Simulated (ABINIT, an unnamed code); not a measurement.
# CaF2 (Fluorite): G0W0 on several meshes in ABINIT, part 2 of 2

Wanted: mesh dependence and cost of G0W0 for CaF2 (Fluorite).

ABINIT 10.8.3.22 (patched build); LDA and many-body steps on it, plane waves. Known limits of the many-body steps: not at the basis limit; coarse k mesh.

So far. Step 4 (4×4×4): The gap on the mesh goes from 6.95 eV to 10.73 eV, a correction of +3.79 eV. Step 5 (Empty states on the mesh, 6×6×6 mesh, 42 bands): On this mesh the gap is 6.948 eV.

## Step 6: Screening, 6×6×6 mesh, 38 bands, screening to 114.3 eV

This step: RPA screening on LDA, plane waves, norm-conserving pseudopotentials.

run.abi reads:

```
acell 3*1.0 Angstrom
rprim 
  0.000000000000 2.731000000000 2.731000000000
  2.731000000000 0.000000000000 2.731000000000
  2.731000000000 2.731000000000 -0.000000000000
ntypat 2
znucl 20 9
natom 3
typat 1 2 2
xred 
  0.000000000000 0.000000000000 0.000000000000
  0.250000000000 0.250000000000 0.250000000000
  0.750000000000 0.750000000000 0.750000000000
pp_dirpath "pseudos"
pseudos "Ca.upf, F.upf"
ecut 36
ngkpt 6 6 6
nshiftk 1
shiftk 0 0 0
kptopt 1
chksymbreak 0
istwfk *1
occopt 1
irdwfk 1
optdriver 3
nband 38
ecuteps 4.2
inclvkb 2
awtr 1
symchi 1
indata_prefix "in"
outdata_prefix "out"
tmpdata_prefix "tmp"
```

Run with:

```console
abinit run.abi > log
```

Numbers of over 12 decimals in the logs are rounded to 6 here.

The program printed:

```text
.Version 10.8.3.22 of ABINIT. v10.8.2 released Aug 2026.

 Symmetries : space group Fm -3 m (#225); Bravais cF (face-center cubic)
[... echo of the input left out ...]
== DATASET  1 ==================================================================
-   mpi_nproc: 1, omp_nthreads: -1 (-1 if OMP is not activated)

--- !DatasetInfo
iteration_state: {dtset: 1, }
dimensions: {natom: 3, nkpt: 16, mband: 38, nsppol: 1, nspinor: 1, nspden: 1, mpw: 2874, }
cutoff_energies: {ecut:  36.0, pawecutdg:  -1.0, }
electrons: {nelect:   2.40000000E+01, charge:   0.00000000E+00, occopt:   1.00000000E+00, tsmear:   1.00000000E-02, }

 SCREENING: Calculation of the susceptibility and dielectric matrices

 Based on a program developped by R.W. Godby, V. Olevano, G. Onida, and L. Reining.
 Incorporated in ABINIT by V. Olevano, G.-M. Rignanese, and M. Torrent.
.Using double precision arithmetic ; gwpc =  8

[... cell and pseudopotentials left out ...]
--------------------------------------------------------------------------------

 ==== K-mesh for the wavefunctions ====
 Number of points in the irreducible wedge :    16
[... list of points left out ...]
 Together with 48 symmetry operations and time-reversal symmetry
 yields   216 points in the full Brillouin Zone.

 ==== Q-mesh for the screening function ====
 Number of points in the irreducible wedge :    16
[... list of points left out ...]
 Together with 48 symmetry operations and time-reversal symmetry
 yields   216 points in the full Brillouin Zone.

 setmesh: FFT mesh size selected  =    25x   25x   25
          total number of points  =        15625

 vcoul_init : cutoff-mode = AUXILIARY_FUNCTION
 q-points for optical limit:   1
     1)      0.000010    0.000020    0.000030

- screening: taking advantage of time-reversal symmetry
- Maximum band index for partially occupied states nbvw = 12
- Remaining bands to be divided among processors   nbcw = 26
- Number of bands treated by each node ~26

 Number of electrons calculated from density =   24.0000; Expected =   24.0000
 average of density, n =  0.087301
 r_s =    1.3984
 omega_plasma =   28.5013 [eV]

 calculating chi0 at frequencies [eV] :
  1    0.000000E+00    0.000000E+00
  2    0.000000E+00    2.850135E+01

--------------------------------------------------------------------------------
  q-point number  1        q = ( 0.000000, 0.000000, 0.000000) [r.l.u.]
--------------------------------------------------------------------------------
[... chi0 elements left out ...]
 For q-point:  0.000010 0.000020 0.000030
  dielectric constant =   2.2209
  dielectric constant without local fields =   2.3799

  Average fulfillment of the sum rule on Im[epsilon] for q-point    1 :     30.38  [%]
[... wings left out ...]
  q-point number  2        q = ( 0.166667, 0.000000, 0.000000) [r.l.u.]
--------------------------------------------------------------------------------
[... chi0 elements left out ...]
  Average fulfillment of the sum rule on Im[epsilon] for q-point    2 :     51.95  [%]

 [... 14 further q-points ...]
```

This step gave:

```yaml
eps_infinity_with_local_fields_on_this_mesh_along_the_program_s_q_direction: 2.221
the_same_without_local_fields: 2.380
plasma_frequency: 28.50 eV
plane_waves_in_the_screening_matrix: 113
```

## Step 7: 6×6×6

This step: G0W0 on LDA, plane waves, norm-conserving pseudopotentials.

run.abi: that of step 6 with these lines changed.

```diff
@@ -24,8 +24,17 @@
 irdwfk 1
-optdriver 3
+optdriver 4
 nband 38
+gwcalctyp 0
+ecutsigx 36
+symsigma 1
+nkptgw 2
+kptgw 
+  0.5000000000 0.5000000000 0.0000000000
+  0.0000000000 0.0000000000 0.0000000000
+bdgw 
+  10 14
+  10 15
 ecuteps 4.2
-inclvkb 2
-awtr 1
-symchi 1
+irdscr 1
+ppmodel 1
 indata_prefix "in"
```

Run with:

```console
abinit run.abi > log
```

The program printed:

```text
.Version 10.8.3.22 of ABINIT. v10.8.2 released Aug 2026.

 Symmetries : space group Fm -3 m (#225); Bravais cF (face-center cubic)
[... echo of the input left out ...]
== DATASET  1 ==================================================================
-   mpi_nproc: 1, omp_nthreads: -1 (-1 if OMP is not activated)

--- !DatasetInfo
iteration_state: {dtset: 1, }
dimensions: {natom: 3, nkpt: 16, mband: 38, nsppol: 1, nspinor: 1, nspden: 1, mpw: 2874, }
cutoff_energies: {ecut:  36.0, pawecutdg:  -1.0, }
electrons: {nelect:   2.40000000E+01, charge:   0.00000000E+00, occopt:   1.00000000E+00, tsmear:   1.00000000E-02, }

 SIGMA: Calculation of the GW corrections

 Based on a program developped by R.W. Godby, V. Olevano, G. Onida, and L. Reining.
 Incorporated in ABINIT by V. Olevano, G.-M. Rignanese, and M. Torrent.
.Using double precision arithmetic ; gwpc =  8

[... cell and pseudopotentials left out ...]
--------------------------------------------------------------------------------

 ==== K-mesh for the wavefunctions ====
 Number of points in the irreducible wedge :    16
[... list of points left out ...]
 Together with 48 symmetry operations and time-reversal symmetry
 yields   216 points in the full Brillouin Zone.

 ==== Q-mesh for screening function ====
 Number of points in the irreducible wedge :    16
[... list of points left out ...]
 Together with 48 symmetry operations and time-reversal symmetry
 yields   216 points in the full Brillouin Zone.

 vcoul_init : cutoff-mode = AUXILIARY_FUNCTION
 q-points for optical limit:   1
     1)      0.000010    0.000020    0.000030
 setmesh: FFT mesh size selected  =    40x   40x   40
          total number of points  =        64000

 Number of electrons calculated from density =   24.0000; Expected =   24.0000
[...]
number of omega for Sigma on real axis              0
 max omega for Sigma on real axis  [eV]           0.00
 zcut for avoiding poles [eV]                     0.10

 EPSILON^-1 parameters (SCR file):
 dimension of the eps^-1 matrix on file            113
 dimension of the eps^-1 matrix used               113
 number of plane-waves for wavefunctions          2741
 number of bands                                    38
 number of q-points in IBZ                          16
 number of frequencies                               2
 number of real frequencies                          1
 number of imag frequencies                          1

 matrix elements of self-energy operator (all in [eV])

 Perturbative Calculation

--- !SelfEnergy_ee
iteration_state: {dtset: 1, }
kpoint     : [   0.500,    0.500,    0.000, ]
spin       : 1
KS_gap     :    7.900
QP_gap     :   12.852
Delta_QP_KS:    4.952
data: !SigmaeeData |
     Band     E0 <VxcDFT>   SigX SigC(E0)      Z dSigC/dE  Sig(E)    E-E0       E
       10   0.379 -22.250 -30.006   5.334   0.812  -0.232 -24.216  -1.966  -1.587
       11   0.379 -22.250 -30.006   5.334   0.812  -0.232 -24.216  -1.966  -1.587
       12   0.748 -22.832 -30.653   5.416   0.812  -0.232 -24.784  -1.952  -1.204
[...]
--- !SelfEnergy_ee
iteration_state: {dtset: 1, }
kpoint     : [   0.000,    0.000,    0.000, ]
spin       : 1
KS_gap     :    7.206
QP_gap     :   11.058
Delta_QP_KS:    3.852
data: !SigmaeeData |
     Band     E0 <VxcDFT>   SigX SigC(E0)      Z dSigC/dE  Sig(E)    E-E0       E
[...]
14   9.815 -14.791  -7.140  -3.200   0.874  -0.145 -10.903   3.889  13.703
       15   9.815 -14.791  -7.140  -3.200   0.874  -0.145 -10.903   3.889  13.703

== END DATASET(S) ==============================================================
================================================================================

 -outvars: echo values of variables after computation  --------
           etotal      0.0000000000E+00
            nband          38
             nkpt          16
          spgroup         225
 [... the other variables as echoed above ...]

 Calculation completed.
```

This step gave:

* G0W0 gap on the points computed: 10.75 eV
* starting gap on the mesh: 6.948 eV
* k of the valence top: 0.5, 0.5, 0
* k of the conduction bottom: 0, 0, 0
* Z at the valence top: 0.812
* Z at the conduction bottom: 0.89
* least direct G0W0 gap on the computed points: 11.06 eV

Against G0W0 in ABINIT (4×4×4 mesh, 38 bands, screening to 114.3 eV, Godby-Needs plasmon pole), the gap moves by +0.017 eV.

## Step 8: Side by side

| run | mesh | bands | screening cutoff (eV) | DFT gap (eV) | gap on the mesh (eV) | direct (eV) | ε∞ used |
| --- | --- | --- | --- | --- | --- | --- | --- |
| 4×4×4 | 4×4×4 | 38 | 114.3 | 6.948 | 10.735 | 11.042 | 2.22 |
| 6×6×6 | 6×6×6 | 38 | 114.3 | 6.948 | 10.752 | 11.058 | 2.22 |

## Step 9: Summary of results

| Item | Value |
| --- | --- |
| 4×4×4 | 10.735 eV |
| 6×6×6 | 10.752 eV |
| known limits | not at the basis limit; coarse k mesh |

What this shows: 6×6×6: +0.017 eV against 4×4×4. Bands and cutoff are finite, so the gap is not at the basis limit. The miss can reach some tenths of an eV and take either sign; the mesh is an error of its own. In the G0W0 runs levels were corrected at 2 k points alone, so a gap called «on the mesh» is the least over those, and an edge elsewhere would be missed. The 4×4×4 mesh is coarse for this cell, which bears on the long-range parts of exchange and screening.

[Paths, hosts, dates, memory and timing lines, banners, echoed tables and standing remarks are left out of the program output.]

[Logs are printed without paths, hosts, clocks, repeated set-up lines and the standing remarks that a program may print on its own settings, such as how far it seeks lower states.]

[Runs of the session that timed out or met a known fault of the program may be left out.]

[Hosts, paths, dates, database ids (printed as entryN), source tags and the programs' standing remarks are cut or masked in the printed files.]

[G0W0 gaps are taken among the corrected bands and points alone; a level outside them can change the order at an edge.]

[Where the unnamed code stands beside ABINIT at settings called matched, ABINIT's density can come from a denser mesh and the files from another edition; pairs whose starting gaps differed by over 0.03 eV were left out, so agreement reads better than it is.]
